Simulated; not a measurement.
**Magnetic state of GdSe from several starts**

Wanted: the moments of GdSe and the energy of each order that was tried.

Main program and level: unnamed code; PBEsol with U = 6 eV on Gd f; plane-wave spin-polarised DFT, collinear, default PAW files, self-consistent single point.

### 1. The starting structure

The structure is cubic, space group Fm-3m (No. 225). The conventional cell has a = 5.771 Å, b = 5.771 Å, c = 5.771 Å, α = 90.00°, β = 90.00°, γ = 90.00°. Nearest to Gd lie 6 Se at 2.89 Å. Nearest to Se lie 6 Gd at 2.89 Å. Farther neighbours and most contacts between anions are not listed.

Structure file:

```cif
data_structure
_symmetry_space_group_name_H-M 'P 1'
_symmetry_Int_Tables_number 1
_cell_length_a 4.0807
_cell_length_b 4.0807
_cell_length_c 4.0807
_cell_angle_alpha 60.000
_cell_angle_beta 60.000
_cell_angle_gamma 60.000
_cell_volume 48.05
loop_
_atom_site_label
_atom_site_type_symbol
_atom_site_fract_x
_atom_site_fract_y
_atom_site_fract_z
_atom_site_occupancy
Gd1 Gd 0.00000 0.00000 0.00000 1
Se2 Se 0.50000 0.50000 0.50000 1
```

### 2. Run 1 (ferro +)

A self-consistent run from these starting moments shows which magnetic state they lead to.

All moments start parallel, the simplest order.

input.yaml reads:

```yaml
crystal:
  lattice:
    - [0.0, 2.8855, 2.8855]
    - [2.8855, 0.0, 2.8855]
    - [2.8855, 2.8855, 0.0]
  atoms:
    - { symbol: Gd, position: [0.0, 0.0, 0.0], spin: 7.0 }
    - { symbol: Se, position: [0.5, 0.5, 0.5] }
magnetization:
  spin_polarized: true
kpoints:
  mp_grid: { grid: [8, 8, 8] }
hamiltonian:
  xc: pbesol
  hubbard: { sites: [{ species: Gd, l: f, u_eff: 6.0 }] }
scf:
  occupations: { method: fermi_dirac, width: 0.1 }
  lower_state_search: "off"
checkpoint:
  write: ground.run
  compress: false
  write_wavefunctions: false
  write_every: 100000
```

Launch:

```bash
$ dft run input.yaml --threads 4 --pin off --max-ram 8192MiB --backend cpu --events-out ev --progress --plain --runs-dir out
```

Numbers of over 12 decimals in the logs are rounded to 6 here.

The log of the run:

```text
Gd: projections on atomic orbitals take those of the free atom [Kr 4d10] 4f7 5s2 5p6 5d1 6s2, of charge +0.00 (hamiltonian.pseudopotentials.projection_atoms); the dataset's partial waves leave at most 2.5e-4 of an orbital's norm unspanned inside its sphere
Se: projections on atomic orbitals take those of the free atom [Ar] 3d10 4s2 4p4, of charge +0.00 (hamiltonian.pseudopotentials.projection_atoms); the dataset's partial waves leave at most 2.3e-6 of an orbital's norm unspanned inside its sphere
Engine: dft, aarch64-unknown-linux-gnu
Pseudopotentials: kind: paw
Pseudopotential: Gd, paw, valence charge 18, recommended cutoff 420 eV (normal), Gd.paw
Pseudopotential: Se, paw, valence charge 16, recommended cutoff 420 eV (normal), Se.paw
Functional definition: PBEsol
  exchange = pbesol_x
  correlation = pbesol_c
Crystal: 2 atoms, lattice volume = 48.050 Å³
Basis set: ecut = 420 eV, 941 PW (Γ)
Bands: 25, of which v1, the nominal top of the filled ones, is band 17 counted from 1 (16 counted from 0)
Symmetry: 48 space group operations
Space group: Fm-3m (ITA 225), of the structure as read, at distance tolerance 3.6e-5 Å
Magnetic group: BNS 225.116 (UNI 1618), of the structure as read, at distance tolerance 3.6e-5 Å
k-points: 29 of 512
Non-local potential: Gd, projectors of the file, l = 0: 3, l = 1: 2, l = 2: 2, l = 3: 3
Non-local potential: Se, projectors of the file, l = 0: 2, l = 1: 2, l = 2: 3, l = 3: 1
PAW form: soft (Blöchl's): semilocal exchange-correlation on the pseudo side does not see the compensation charge
PAW frozen core: Gd, regenerated for the run's functional, and the local potential with it (the file was generated under x = pbe(κ = 0.804, μ = 0.219515), c = pbe(β = 0.066725))
PAW frozen core: Se, regenerated for the run's functional, and the local potential with it (the file was generated under x = pbe(κ = 0.804, μ = 0.219515), c = pbe(β = 0.066725))
PAW one-centre angular grid: Gd, 590 points (default); XC on 64 Gauss nodes
PAW one-centre angular grid: Se, 590 points (default); XC on 64 Gauss nodes
Initial density: superposition of atomic densities (chi_scale 0.1, normalization cell, long waves kept (reshape's long-wave potential 0.00 eV rms))
Starting moments: Σ|m| = 7 μB on 1 of 2 sites
Initial wavefunctions: pseudopotential atomic-orbital guess
Functional: x = pbesol(κ = 0.804, μ = 0.123457), c = pbesol(β = 0.046)
SCF iter   1: F=—  HF=-14653.952681 eV  |F-HF|=—  |Δ(HF+E_count)|=         —  Δρ=2.19e-1 (↑2.19e-1 ↓1.78e-1)  dr2=6.33e0  dr2_m=1.68e1  M=6.854 μB ∫|m|=7.093 μB  β_m=1.00  ethr=3.10e-3  ⟨swp⟩=5.6  Hψ=13111  notcnv=0  defer=1
automatic band count: the SCF goes on with 29 bands, as 25 were too few: the levels above may hold too much charge
preconditioner: auto → Kerker (q_TF=auto, 2.575 Å⁻¹)  [metal: Δε(μ)=0.051 eV  Ē_g=15.373 eV  σ=0.100 eV  W_gap=0.13  n_scr=14 (ndim 8)  ℏωp=25.1 eV  f_vac=0.000  D(μ)=4.97/eV (n_scr^D=58)]
spin=Collinear: Kerker preconditioning applied to the charge; magnetization (m = ρ↑ − ρ↓) channel mixes plain (no charge-response kernel on spin).
SCF iter   2: F=—  HF=-14651.390469 eV  |F-HF|=—  |Δ(HF+E_count)|=    2.56e0  Δρ=7.13e-2 (↑4.54e-2 ↓7.13e-2)  dr2=1.40e0  dr2_m=1.25e0  M=7.225 μB ∫|m|=7.376 μB  β_m=1.00  ethr=3.10e-3  ⟨swp⟩=3.2  Hψ=3893  notcnv=0  defer=115
SCF iter   3: F=—  HF=-14652.198091 eV  |F-HF|=—  |Δ(HF+E_count)|=   8.08e-1  Δρ=1.72e-2 (↑1.63e-2 ↓1.72e-2)  dr2=6.49e-1  dr2_m=4.96e-3  M=7.171 μB ∫|m|=7.290 μB  β_m=1.00  ethr=3.10e-3  ⟨swp⟩=2.5  Hψ=2777  notcnv=0  defer=115
SCF iter   4: F=—  HF=-14654.013009 eV  |F-HF|=—  |Δ(HF+E_count)|=    1.81e0  Δρ=5.94e-3 (↑5.94e-3 ↓3.93e-3)  dr2=1.81e-2  dr2_m=2.57e-3  M=7.177 μB ∫|m|=7.270 μB  β_m=1.00  ethr=1.91e-3  ⟨swp⟩=3.0  Hψ=3287  notcnv=0  defer=118
SCF iter   5: F=—  HF=-14654.867269 eV  |F-HF|=—  |Δ(HF+E_count)|=   8.54e-1  Δρ=3.00e-3 (↑2.93e-3 ↓3.00e-3)  dr2=7.20e-3  dr2_m=3.85e-4  M=7.204 μB ∫|m|=7.287 μB  β_m=1.00  ethr=5.31e-5  ⟨swp⟩=2.6  Hψ=3509  notcnv=0  defer=109
SCF iter   6: F=—  HF=-14655.311237 eV  |F-HF|=—  |Δ(HF+E_count)|=   4.44e-1  Δρ=4.20e-3 (↑4.20e-3 ↓1.54e-3)  dr2=1.47e-2  dr2_m=9.41e-4  M=7.220 μB ∫|m|=7.301 μB  β_m=1.00  ethr=2.12e-5  ⟨swp⟩=2.7  Hψ=3558  notcnv=0  defer=111
SCF iter   7: F=—  HF=-14655.523646 eV  |F-HF|=—  |Δ(HF+E_count)|=   2.12e-1  Δρ=5.22e-4 (↑5.22e-4 ↓4.65e-4)  dr2=1.51e-4  dr2_m=7.12e-5  M=7.225 μB ∫|m|=7.305 μB  β_m=0.30  ethr=2.12e-5  ⟨swp⟩=2.8  Hψ=3349  notcnv=0  defer=112
Mixer restart at iter 7: flushing history
spin-set hold released at iteration 7 (site moments contracting): the magnetisation degrees of freedom join the quasi-Newton model from the next iteration; the mixer history was flushed
SCF iter   8: F=—  HF=-14655.629913 eV  |F-HF|=—  |Δ(HF+E_count)|=   1.06e-1  Δρ=4.09e-4 (↑3.18e-4 ↓4.09e-4)  dr2=1.17e-4  dr2_m=3.69e-5  M=7.226 μB ∫|m|=7.305 μB  β_m=0.65  ethr=4.44e-7  ⟨swp⟩=2.2  Hψ=2959  notcnv=0  defer=112
SCF iter   9: F=—  HF=-14655.735779 eV  |F-HF|=—  |Δ(HF+E_count)|=   1.06e-1  Δρ=5.64e-4 (↑5.64e-4 ↓3.61e-4)  dr2=5.18e-5  dr2_m=9.03e-5  M=7.230 μB ∫|m|=7.306 μB  β_m=0.82  ethr=3.46e-7  ⟨swp⟩=3.1  Hψ=3344  notcnv=0  defer=112
SCF iter  10: F=—  HF=-14655.735812 eV  |F-HF|=—  |Δ(HF+E_count)|=   3.30e-5  Δρ=1.11e-4 (↑1.11e-4 ↓1.11e-4)  dr2=4.33e-6  dr2_m=4.64e-6  M=7.231 μB ∫|m|=7.308 μB  β_m=0.91  ethr=1.52e-7  ⟨swp⟩=2.0  Hψ=2130  notcnv=0  defer=112
SCF iter  11: F=—  HF=-14655.735816 eV  |F-HF|=—  |Δ(HF+E_count)|=   4.50e-6  Δρ=6.79e-5 (↑6.79e-5 ↓2.01e-5)  dr2=3.07e-6  dr2_m=4.43e-7  M=7.232 μB ∫|m|=7.309 μB  β_m=0.70  ethr=1.27e-8  ⟨swp⟩=2.5  Hψ=2376  notcnv=0  defer=112
SCF iter  12: F=—  HF=-14655.735813 eV  |F-HF|=—  |Δ(HF+E_count)|=   3.39e-6  Δρ=1.50e-5 (↑1.14e-5 ↓1.50e-5)  dr2=2.03e-7  dr2_m=3.46e-8  M=7.232 μB ∫|m|=7.309 μB  β_m=0.85  ethr=9.03e-9  ⟨swp⟩=2.0  Hψ=2231  notcnv=0  defer=112
SCF iter  13: F=-14655.735813 eV  HF=-14655.735813 eV  |F-HF|=1.78e-9  |Δ(HF+E_count)|=   2.13e-7  Δρ=3.81e-6 (↑1.92e-6 ↓3.81e-6)  dr2=5.44e-9  dr2_m=1.80e-9  M=7.232 μB ∫|m|=7.309 μB  ethr=2.94e-10  ⟨swp⟩=3.0  Hψ=3788  notcnv=0
SCF 1 converged in 13 iterations: F = -14655.735813 eV  dr2 = 5.44e-9
  greatest PAW one-centre occupation: 1.000 electrons in one spin orbital (limit 2), on the Se atom at site 1 (counted from 0), in its partial waves of l = 2
SCF converged after 13 iterations
Magnetization: 7.2324 μB (20.6162 up, 13.3838 down)
Absolute magnetization: 7.3061 μB (∫|ρ↑−ρ↓|, with the PAW one-centre terms)
Spin contamination: 0.0136 ħ² per cell (⟨S²⟩ above its minimum at these occupations)
Per-site moments (μB) at R_I (Å): [(7.075787, 1.19026875), (-0.034447, 1.19026875)]
Free energy (F): -14655.735813 eV
Harris-Foulkes:  -14655.735813 eV  (|F-HF|=1.78e-9)
Internal energy: -14655.703983 eV  (E = F + TS)
E sigma→0 (E₀):  -14655.719898 eV
Entropy (-TS):   -0.031830 eV (-15.915 meV/atom)
Fermi energy:    14.346014 eV
--- Per-component energies (eV) ---
  E_band       = -346.842915
  E_kinetic    = 527.238798
  E_local      = -4147.877498  (includes V_loc(G=0)·N_el)
  E_nonlocal   = -304.941393
  E_hartree    = 1919.465000
  E_xc         = -338.053341
  E_vxc        = -354.600690  (∫ρ·V_xc dr)
  E_hubbard    = 0.104895  (on-site DFT+U / exact-exchange correction)
  E_vhub       = -20.875637  (the Hubbard potential's part of the band-sum identity)
  E_paw        = -8212.609126  (= ΣΔE_a)
  E_vpaw       = 115.285622  (= ΣTr[D̂ρ^β])
  E_aug_tail   = -0.000610  (compensation charges beyond the density's cutoff)
  E_ewald      = -4100.700330
  E_core_change = 1.669621  (= ΣΔE_core)
  E_smearing   = -0.031830  (= −TS)
  E_closure    = -0.000000  (closes the sum)
  Σ components = -14655.735813   (vs F -14655.735813, Δ=0.00e0)
Occupation matrices written to <dir>
```

Elapsed: 2.1 s, on 4 threads of Arm Neoverse V1, shared host; peak memory 0.39 GiB.

Site moment by atom:

```tsv
atom	site moment (μB)
Gd1	7.08
Se2	-0.03
```

The run ends ferromagnetic, with moments up to 7.08 μB.

### 3. Start 2: antiferro q=(0,0,1/2) +−

Wavevectors q are in fractions of the reciprocal vectors of the first cell as typed.

Now an order with opposed moments, at the same cutoff and smearing.

This order needs a doubled cell of 4 atoms.

input.yaml, the sections that differ from step 2:

```yaml
crystal:
  lattice:
    - [0.0, 2.8855, 2.8855]
    - [2.8855, 0.0, 2.8855]
    - [5.771, 5.771, 0.0]
  atoms:
    - { symbol: Gd, position: [0.0, 0.0, 0.0], spin: 7.0 }
    - { symbol: Gd, position: [0.0, 0.0, 0.5], spin: -7.0 }
    - { symbol: Se, position: [0.5, 0.5, 0.25] }
    - { symbol: Se, position: [0.5, 0.5, 0.75] }
kpoints:
  mp_grid: { grid: [8, 8, 4] }
# magnetization, hamiltonian, scf, checkpoint: as in step 2
```

The log of the run:

```text
[...]
Crystal: 4 atoms, lattice volume = 96.100 Å³
Basis set: ecut = 420 eV, 1901 PW (Γ)
Bands: 50, of which v1, the nominal top of the filled ones, is band 34 counted from 1 (33 counted from 0)
Symmetry: 12 space group operations
[...]
k-points: 35 of 256
[...]
Starting moments: Σ|m| = 14 μB on 2 of 4 sites
Starting magnetic order: antiferromagnet; a translation exchanges its spin sublattices: spin-degenerate at every k-point
[...]
SCF iter   1: F=—  HF=-29308.215884 eV  |F-HF|=—  |Δ(HF+E_count)|=         —  Δρ=2.01e-1 (↑2.01e-1 ↓2.01e-1)  dr2=1.26e1  dr2_m=3.39e1  M=0.000 μB ∫|m|=14.271 μB  β_m=1.00  ethr=3.10e-3  ⟨swp⟩=5.9  Hψ=5874  notcnv=0  defer=13
[...]
SCF iter  13: F=-29311.514131 eV  HF=-29311.514131 eV  |F-HF|=4.50e-8  |Δ(HF+E_count)|=   1.53e-7  Δρ=2.26e-6 (↑2.26e-6 ↓2.26e-6)  dr2=1.05e-8  dr2_m=1.97e-9  M=0.000 μB ∫|m|=14.728 μB  ethr=1.47e-10  ⟨swp⟩=8.4  Hψ=7261  notcnv=0
SCF 1 converged in 13 iterations: F = -29311.514131 eV  dr2 = 1.05e-8
[...]
SCF converged after 13 iterations
Magnetization: 0.0000 μB (34.0000 up, 34.0000 down)
Absolute magnetization: 14.7300 μB (∫|ρ↑−ρ↓|, with the PAW one-centre terms)
[...]
Per-site moments (μB) at R_I (Å): [(7.106535, 1.190269), (-7.106535, 1.19026875), (-1.1560421328440327e-17, 1.19026875), (-1.0502721582208489e-17, 1.190269)]
Free energy (F): -29311.514131 eV
[...]
Internal energy: -29311.443994 eV  (E = F + TS)
E sigma→0 (E₀):  -29311.479062 eV
Entropy (-TS):   -0.070137 eV (-17.534 meV/atom)
Fermi energy:    14.327189 eV
[...]
Occupation matrices written to <dir>
```

Wall time 4.5 s (4 threads); peak memory 0.64 GiB; 17 s of CPU time.

Site moment by atom:

```tsv
atom	site moment (μB)
Gd1	7.11
Gd2	-7.11
Se3	0.00
Se4	0.00
```

The run ends antiferromagnetic, with moments up to 7.11 μB, 10.6 meV an atom below the first run in free energy.

### 4. Start 3: antiferro q=(0,1/2,1/2) +−

The density is converged from the given moments; the state reached depends on that start.

The cell is doubled to 4 atoms to hold this order.

This run holds the same structure in another cell (b 4.081 → 8.161 Å, c 8.161 → 7.068 Å, α 60.0 → 30.0°, β 60.0 → 54.7°).

input.yaml, the sections that differ from step 3:

```yaml
crystal:
  lattice:
    - [0.0, 2.8855, 2.8855]
    - [5.771, 0.0, 5.771]
    - [5.771, 2.8855, 2.8855]
  atoms:
    - { symbol: Gd, position: [0.0, 0.0, 0.0], spin: 7.0 }
    - { symbol: Gd, position: [0.0, 0.5, 0.0], spin: -7.0 }
    - { symbol: Se, position: [0.5, 0.0, 0.5] }
    - { symbol: Se, position: [0.5, 0.5, 0.5] }
kpoints:
  mp_grid: { grid: [8, 4, 8] }
# magnetization, hamiltonian, scf, checkpoint: as in step 3
```

The log of the run:

```text
[...]
Per-site moments (μB) at R_I (Å): [(7.063820, 1.190269), (-7.063820, 1.19026875), (0.012334, 1.19026875), (-0.012334, 1.190269)]
Free energy (F): -29311.474616 eV
[...]
Internal energy: -29311.399174 eV  (E = F + TS)
E sigma→0 (E₀):  -29311.436895 eV
Entropy (-TS):   -0.075442 eV (-18.860 meV/atom)
Fermi energy:    14.339914 eV
[...]
Occupation matrices written to <dir>
[key lines of the parts left out:]
SCF converged after 14 iterations
Magnetization: 0.0000 μB (34.0000 up, 34.0000 down)
```

Elapsed: 5.5 s, on 4 threads; peak memory 0.66 GiB; 21 s of CPU time.

Site moment by atom:

```tsv
atom	site moment (μB)
Gd1	7.06
Gd2	-7.06
Se3	0.01
Se4	-0.01
```

The run ends antiferromagnetic, with moments up to 7.06 μB, 0.747 meV an atom below the first run in free energy.

### 5. The states side by side

Lowest of the starts tried; no proof of the ground state. Ranking, by row:

```tsv
typed order	final state	order kept	energy over the lowest (meV an atom)	energy (meV a magnetic atom)	largest moment (μB)	net moment (μB a cell)	atoms
antiferro q=(0,0,1/2) +-	antiferromagnetic	yes	0	0	7.107	0	4
antiferro q=(0,1/2,1/2) +-	antiferromagnetic	yes	9.879	19.76	7.064	0	4
ferro +	ferromagnetic	yes	10.63	21.25	7.076	7.232	2
```

### 6. Check by the couplings

Couplings from a run on the lowest state (constrained moments), the nearest shells, then any above a tenth of the largest J:

```tsv
pair	distance (Å)	mean J (meV)	range within the shell (meV)
Gd–Gd	4.08	-0.712	0.040
Gd–Gd	5.77	-1.59	0
Gd–Gd	7.07	0.236	0.059
Gd–Gd	8.16	0.0273	0.050
Gd–Gd	9.12	0.192	0.0059
Gd–Gd	10.00	-0.0299	0
```

With E = −Σ J e·e over ordered pairs, summed pair by pair out to 10.80 Å, the orders cost (meV a magnetic atom):

```tsv
typed order	self-consistent	from the couplings
antiferro q=(0,0,1/2) +-	0.0	0.0
antiferro q=(0,1/2,1/2) +-	19.8	19.5
ferro +	21.3	18.3
```

### 7. Results

- lowest state found: antiferromagnetic (typed antiferro q=(0,0,1/2) +−)
- largest site moment in that state: 7.11 μB
- net moment a cell in that state: 0 μB
- next state: antiferromagnetic, 19.8 meV a magnetic atom higher

**Reading.** Of the runs that finished, the antiferromagnetic state from the start «antiferro q=(0,0,1/2) +−» lies lowest, with moments up to 7.11 μB, 20 meV a magnetic atom below the next, another antiferromagnetic state. The moments on Gd change by no more than 1 % between the orders, so they keep their size. A coupling run on the lowest state with moments reads a negative rotation (-2.0 meV a cell at q = (0.00, -0.50, 0.00) of its cell, a point of a coarse mesh), so another order, collinear or not, may lie lower; for orders in the ranking the self-consistent energies outweigh this reading. The couplings rank the orders otherwise than the self-consistent runs; why was not tested.

Caveats: Only free energies at a smearing of 0.1 eV are compared; with states at the Fermi level the differences shift at zero width. Only 3 distinct collinear end states were compared; further patterns, canted and longer-period orders are not in the ranking. The cell is a database entry; whether it is the phase that this substance takes at low temperature was not checked, so the results belong to this structure alone. The program's own search for lower states was off in the run that this rests on. The 4f shell is half filled, so it carries no orbital moment to first order.

[Logs and program files are shortened in this print: banners, set-up blocks, solver, clock and traceback lines can be left out without a mark of their own.]

[Logs are printed without paths, hosts, clocks, repeated set-up lines and the standing remarks that a program may print on its own settings, such as how far it seeks lower states.]

[Hosts, paths, dates, database ids (printed as entryN), source tags and the programs' standing remarks are cut or masked in the printed files.]

[Where a cell is said to come from a database of computed structures, the database is the Materials Project.]
